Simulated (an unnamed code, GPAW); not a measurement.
# RbZnBr3 (model structure): what the settings do to the optical spectrum

Aim: to see which settings the spectrum of RbZnBr3 (model structure) depends on. The structure is a model built here, which may or may not match a known phase. It was built so: All Cs replaced by Rb and Hg replaced by Zn in the Pm-3m structure of CsHgBr3. The cell is first relaxed with the unnamed code.

Calculated with GPAW 26.7.0; DFT, PBE, plane-wave PAW (GPAW data sets), scalar-relativistic, RPA, optical limit.

This is a report of a sequence of runs, with most program output left out.

## Step 1: Set-up

It takes space group Pm-3m (No. 221, cubic). The conventional cell has a = 5.530 Å, b = 5.530 Å, c = 5.530 Å, α = 90.00°, β = 90.00°, γ = 90.00°. Nearest to Rb lie 12 Br at 3.91 Å. Nearest to Br lie 2 Zn at 2.77 Å and 4 Rb at 3.91 Å. Nearest to Zn lie 6 Br at 2.77 Å. All Cs replaced by Rb and Hg replaced by Zn in the Pm-3m structure of CsHgBr3. Farther neighbours and most contacts between anions are not listed.

## Step 2: Relaxation

Spectra hang on bond lengths, so the cell is first brought to its minimum.

This step: DFT, PBE, plane-wave PAW, default files, scalar-relativistic, relaxation (unnamed code).

input.yaml reads:

```yaml
crystal:
  lattice:
    - [5.53010598, 0.0, 0.0]
    - [0.0, 5.53010598, 0.0]
    - [0.0, 0.0, 5.53010598]
  atoms:
    - { symbol: Rb, position: [0.0, 0.0, 0.0] }
    - { symbol: Br, position: [0.5, 0.5, 0.0] }
    - { symbol: Br, position: [0.5, 0.0, 0.5] }
    - { symbol: Br, position: [0.0, 0.5, 0.5] }
    - { symbol: Zn, position: [0.5, 0.5, 0.5] }
kpoints:
  mp_grid: { grid: [4, 4, 4] }
scf:
  occupations: { method: fermi_dirac, width: 0.05 }
hamiltonian:
  xc: pbe
output:
  forces: true
  stress: true
  write_density: true
  write_potential: true
  elf: true
  volumetric_format: npy
relax:
  f_tol: 0.02
  max_steps: 50
  cell: {}
```

Command:

```bash
$ dft run input.yaml --threads 1 --pin off --max-ram 4096MiB --backend cpu --events-out ev --progress --plain --runs-dir out
```

It took 8.4 s on 1 thread of Intel Xeon Platinum 8559C (Emerald Rapids), shared host; peak memory 0.45 GiB.

The steps of the relaxation:

```tsv
step	energy less that of the first step (eV)	largest force component (eV/Å)	pressure (GPa)	volume (Å³)
1	0.0000	0.0000	-2.38	169.12
2	-0.1174	0.0000	-1.29	159.18
3	-0.1515	0.0000	0.39	148.81
4	-0.1537	0.0000	-0.04	151.09
5*	-0.1514	0.0000	-0.04	151.09
```

Relaxation steps marked * repeat the geometry before them on a plane-wave basis chosen anew for their cell, so energy and pressure can jump there.

Forces are held to the 48 operations that the run works with; a distortion that breaks them can't arise in this run.

```tsv
conventional cell, symmetrised	before	after	change
a (Å)	5.530	5.326	-3.7 %
b (Å)	5.530	5.326	-3.7 %
c (Å)	5.530	5.326	-3.7 %
volume (Å³/atom)	33.82	30.22	-10.7 %
```

The relaxed structure:

```xyz
5
Lattice="5.3261 0.0000 0.0000 0.0000 5.3261 0.0000 0.0000 0.0000 5.3261" Properties=species:S:1:pos:R:3 pbc="T T T"
Rb    0.0000    0.0000    0.0000
Br    2.6631    2.6631    0.0000
Br    2.6631    0.0000    2.6631
Br    0.0000    2.6631    2.6631
Zn    2.6631    2.6631    2.6631
```

The relaxation ends with a pressure of -0.04 GPa.

## Step 3: Ground state

The self-consistent density comes first; it also tells whether there is a gap, which decides the occupations and the need for a Drude term.

This step: DFT, PBE, plane-wave PAW (GPAW data sets), scalar-relativistic, ground state (GPAW 26.7.0).

gs.py reads:

```python
from ase import Atoms
from ase.dft.bandgap import bandgap
from gpaw import GPAW, PW, FermiDirac

atoms = Atoms(['Rb', 'Br', 'Br', 'Br', 'Zn'],
              cell=[[5.326143448100, 0.000000000000, 0.000000000000],
                    [0.000000000000, 5.326143448100, 0.000000000000],
                    [0.000000000000, 0.000000000000, 5.326143448100]],
              scaled_positions=[[0.000000000000, 1.000000000000, 1.000000000000],
                                [0.500000000000, 0.500000000000, 0.000000000000],
                                [0.500000000000, 1.000000000000, 0.500000000000],
                                [0.000000000000, 0.500000000000, 0.500000000000],
                                [0.500000000000, 0.500000000000, 0.500000000000]],
              pbc=[True, True, True])
atoms.calc = GPAW(mode=PW(450), xc='PBE', kpts={'size': (4, 4, 4), 'gamma': True},
                  occupations=FermiDirac(0.05), maxiter=150, txt='gs.txt')
print('energy (eV)', atoms.get_potential_energy())
print('Fermi level (eV)', atoms.calc.get_fermi_level())
print('valence electrons', atoms.calc.get_number_of_electrons())
print('gap (eV)', bandgap(atoms.calc, output=None)[0])
print('direct gap (eV)', bandgap(atoms.calc, direct=True, output=None)[0])
atoms.calc.write('gs.gpw')
```

Command:

```bash
$ OMP_NUM_THREADS=1 python gs.py
```

Numbers from this step:

- energy: -12.70 eV
- Fermi energy: 1.571 eV
- electrons: 42

There are states at the Fermi level within the smearing, so the occupations stay smeared and the carriers get a Drude term.

## Step 4: Bands for the response

At the fixed density, many empty bands are solved on the mesh of the response, since the spectrum sums over them.

This step: DFT, PBE, plane-wave PAW (GPAW data sets), scalar-relativistic, bands at fixed density (GPAW 26.7.0).

nscf.py reads:

```python
from ase.dft.bandgap import bandgap
from gpaw import GPAW, FermiDirac

calc = GPAW('gs.gpw').fixed_density(kpts={'size': (6, 6, 6), 'gamma': True}, nbands=76, convergence={'bands': 70},
                                    occupations=FermiDirac(0.05), txt='nscf.txt')
print('gap (eV)', bandgap(calc, output=None)[0])
print('direct gap (eV)', bandgap(calc, direct=True, output=None)[0])
print('top band over the Fermi level (eV)', min(calc.get_eigenvalues(kpt=k)[69] for k in range(len(calc.get_ibz_k_points()))) - calc.get_fermi_level())
calc.write('full.gpw', mode='all')
```

Command:

```bash
$ OMP_NUM_THREADS=1 python nscf.py
```

## Step 5: Dielectric function, RPA

Local fields let the induced charge screen the field inside the cell, which as a rule lowers ε, most along directions where the density is uneven.

This step: DFT, PBE, plane-wave PAW (GPAW data sets), scalar-relativistic, RPA, optical limit (GPAW 26.7.0).

df.py reads:

```python
from gpaw.response.df import DielectricFunction

df = DielectricFunction('full.gpw', frequencies={'type': 'nonlinear', 'domega0': 0.03, 'omega2': 8},
                        ecut=80,
                        eta=0.1,
                        nbands=70,
                        rate=0.05,
                        txt='df.txt')
for direction in ['x']:
    df.get_dielectric_function(xc='RPA', direction=direction, filename=f'df_{direction}.csv')
```

Command:

```bash
$ OMP_NUM_THREADS=1 python df.py
```

The Im ε, E ∥ x has structure finer than the step of the table below, so its rows give means over 0.5 eV, whole bins alone (the curve runs from 0.305 to 15.0 eV). Peaks (eV: height): 4.02: 2.91, 5.56: 3.24, 6.18: 3.55, 6.76: 3.16, 7.67: 3.84, 8.21: 3.39, 9.02: 2.87.

Sum at mesh points, not converged in k. Im ε, E ∥ x against photon energy; means over each step:

```tsv
photon energy (eV)	Im ε, E ∥ x
1.0	0.341
1.5	1.21
2.0	1.76
2.5	0.466
3.0	1.40
3.5	1.41
4.0	2.17
4.5	2.19
5.0	2.30
5.5	2.73
6.0	2.71
6.5	2.59
7.0	2.63
7.5	3.49
8.0	3.21
8.5	2.61
9.0	2.69
9.5	2.23
10.0	1.88
10.5	2.01
11.0	2.41
11.5	2.02
12.0	1.58
12.5	1.31
13.0	1.22
13.5	0.993
14.0	0.993
14.5	0.868
```

## Step 6: Fewer bands

The geometry of step 5 again, with the band count changed.

How many empty bands does the window need?

df.py: that of step 5 with these lines changed.

```diff
@@ -5,3 +5,3 @@
                         eta=0.1,
-                        nbands=70,
+                        nbands=37,
                         rate=0.05,
```

Command:

```bash
$ OMP_NUM_THREADS=1 python df.py
```

The runs together. Im ε against photon energy; read off at these points:

```tsv
photon energy (eV)	base run	fewer bands
0.500	1.50	1.49
0.750	0.697	0.694
1.000	0.256	0.253
1.250	0.437	0.430
1.500	1.67	1.64
1.750	1.78	1.75
2.000	1.66	1.63
2.250	1.01	1.00
2.500	0.348	0.344
2.750	0.514	0.505
3.000	1.42	1.38
3.250	2.08	2.05
3.500	1.37	1.36
3.750	1.44	1.42
4.000	2.79	2.73
4.250	1.80	1.76
4.500	2.49	2.45
4.750	2.52	2.46
5.000	2.33	2.30
5.250	1.92	1.89
5.500	3.14	3.11
5.565	3.24	3.25
5.750	2.49	2.51
6.000	2.45	2.43
6.177	3.55	3.52
6.250	3.18	3.23
6.500	2.31	2.34
6.750	3.12	3.11
7.000	2.39	2.39
7.250	2.69	2.64
7.381	3.57	3.53
7.500	3.44	3.41
7.670	3.84	-
7.750	3.53	-
8.000	3.10	-
8.208	3.39	-
8.250	3.32	-
8.500	2.44	-
8.750	2.39	-
9.000	2.84	-
9.250	2.50	-
9.500	2.12	-
9.750	2.04	-
10.000	1.94	-
10.250	1.77	-
10.500	1.98	-
10.750	2.39	-
11.000	2.31	-
11.250	2.52	-
11.500	2.00	-
11.750	1.56	-
12.000	1.68	-
12.250	1.46	-
12.500	1.27	-
12.750	1.12	-
13.000	1.28	-
13.250	1.13	-
13.500	0.955	-
13.750	1.01	-
14.000	1.02	-
14.250	0.882	-
14.500	0.902	-
14.750	0.795	-
```

## Step 7: Carrier damping, 0.4 eV

The Drude term's damping is changed.

df.py: that of step 6 with these lines changed.

```diff
@@ -5,4 +5,4 @@
                         eta=0.1,
-                        nbands=37,
-                        rate=0.05,
+                        nbands=70,
+                        rate=0.4,
                         txt='df.txt')
```

Command:

```bash
$ OMP_NUM_THREADS=1 python df.py
```

The runs together. The Im ε by photon energy; read off at these points:

```tsv
photon energy (eV)	base run	carrier damping, 0.4 eV
0.50	1.50	-
1.00	0.256	-
1.50	1.67	1.67
2.00	1.66	1.66
2.50	0.348	0.349
3.00	1.42	1.42
3.50	1.37	1.37
4.00	2.79	2.79
4.50	2.49	2.49
5.00	2.33	2.33
5.50	3.14	3.14
5.56	3.24	3.24
6.00	2.45	2.45
6.18	3.54	3.54
6.50	2.31	2.31
6.76	3.15	3.15
7.00	2.39	2.39
7.50	3.44	3.44
7.67	3.84	3.84
8.00	3.10	3.10
8.21	3.38	3.38
8.50	2.44	2.44
9.00	2.84	2.84
9.50	2.12	2.12
10.00	1.94	1.94
10.50	1.98	1.98
11.00	2.31	2.31
11.50	2.00	2.00
12.00	1.68	1.68
12.50	1.27	1.27
13.00	1.28	1.28
13.50	0.955	0.955
14.00	1.02	1.02
14.50	0.902	0.902
```

## Step 8: One more variant

In this try the input is made faulty on purpose, to show what that does.

df.py: that of step 7 with these lines changed.

```diff
@@ -5,4 +5,4 @@
                         eta=0.1,
-                        nbands=70,
-                        rate=0.4,
+                        nbands=130,
+                        rate=0.05,
                         txt='df.txt')
```

Command:

```bash
$ OMP_NUM_THREADS=1 python df.py
```

The run ended with an error.

The fault put into the input: more bands than the ground-state file holds.

The base run's input doesn't have this fault.

## Step 9: ALDA kernel

The adiabatic LDA kernel adds short-range exchange and correlation to the response; in crystals it binds no excitons.

This step: DFT, PBE, plane-wave PAW (GPAW data sets), scalar-relativistic, linear-response TDDFT with the ALDA kernel, optical limit (GPAW 26.7.0).

df.py reads:

```python
from gpaw.response.df import DielectricFunction

df = DielectricFunction('full.gpw', frequencies={'type': 'nonlinear', 'domega0': 0.03, 'omega2': 8},
                        ecut=80,
                        eta=0.1,
                        nbands=70,
                        rate=0.05,
                        txt='df.txt')
for direction in ['x']:
    df.get_dielectric_function(xc='ALDA', direction=direction, filename=f'df_{direction}.csv')
```

Command:

```bash
$ OMP_NUM_THREADS=1 python df.py
```

The Im ε has structure finer than the step of the table below, so its rows give means over 0.25 eV, whole bins alone (the curve runs from 0.305 to 15.0 eV). Peaks (eV: height): base run 4.024: 2.91, 5.565: 3.24, 6.177: 3.55, 6.765: 3.16, 7.670: 3.84, 8.208: 3.39, 9.023: 2.87; ALDA kernel 4.024: 3.11, 5.515: 3.49, 6.177: 3.82, 6.765: 3.64, 7.612: 4.34, 8.147: 3.68, 9.023: 3.04.

The runs together. The Im ε by photon energy; means over each step:

```tsv
photon energy (eV)	base run	ALDA kernel
0.50	1.49	1.52
0.75	0.876	0.889
1.00	0.273	0.281
1.25	0.514	0.539
1.50	1.41	1.47
1.75	1.64	1.72
2.00	1.74	1.82
2.25	1.14	1.18
2.50	0.373	0.390
2.75	0.563	0.605
3.00	1.39	1.52
3.25	1.85	1.96
3.50	1.35	1.43
3.75	1.55	1.67
4.00	2.52	2.69
4.25	1.87	1.98
4.50	2.29	2.43
4.75	2.43	2.59
5.00	2.34	2.46
5.25	2.05	2.22
5.50	2.99	3.24
5.75	2.58	2.82
6.00	2.57	2.91
6.25	3.07	3.24
6.50	2.38	2.75
6.75	2.98	3.46
7.00	2.49	2.89
7.25	2.78	3.37
7.50	3.56	4.13
7.75	3.49	3.74
8.00	3.13	3.41
8.25	3.22	3.45
8.50	2.49	2.72
8.75	2.44	2.68
9.00	2.79	2.97
9.25	2.51	2.59
9.50	2.18	2.29
9.75	2.05	2.14
10.00	1.90	2.00
10.25	1.80	1.92
10.50	1.99	2.18
10.75	2.33	2.44
11.00	2.36	2.50
11.25	2.49	2.57
11.50	2.01	1.96
11.75	1.60	1.58
12.00	1.63	1.62
12.25	1.46	1.46
12.50	1.30	1.29
12.75	1.15	1.17
13.00	1.25	1.30
13.25	1.13	1.14
13.50	0.965	1.00
13.75	1.02	1.07
14.00	1.02	1.01
14.25	0.898	0.912
14.50	0.885	0.930
14.75	0.791	0.862
```

## Step 10: What came out

The carriers' damping of 0.05 eV is typed, not computed; it shapes the response at the lowest energies. In this version of GPAW the matrix elements of the optical limit are incomplete, which can lower ε − 1 by up to a tenth where first-row anions or d states rule, and shift it by more in d metals. GPAW's carrier term has the form −ωp²/(ω + i·rate)², which damps like twice the rate and fails at low energy, so the curves leave the lowest energies out. In the base run the sum runs over mesh points 0.20 Å⁻¹ apart with no interpolation, so peaks are partly noise of the mesh, and the Drude plasma energy, a sum over the Fermi surface, isn't converged.

[Machine, clock and banner lines and Python warnings are left out of the logs.]

[Logs are printed without paths, hosts, clocks, repeated set-up lines and the standing remarks that a program may print on its own settings, such as how far it seeks lower states.]

[Hosts, paths, dates, database ids (printed as entryN), source tags and the programs' standing remarks are cut or masked in the printed files.]
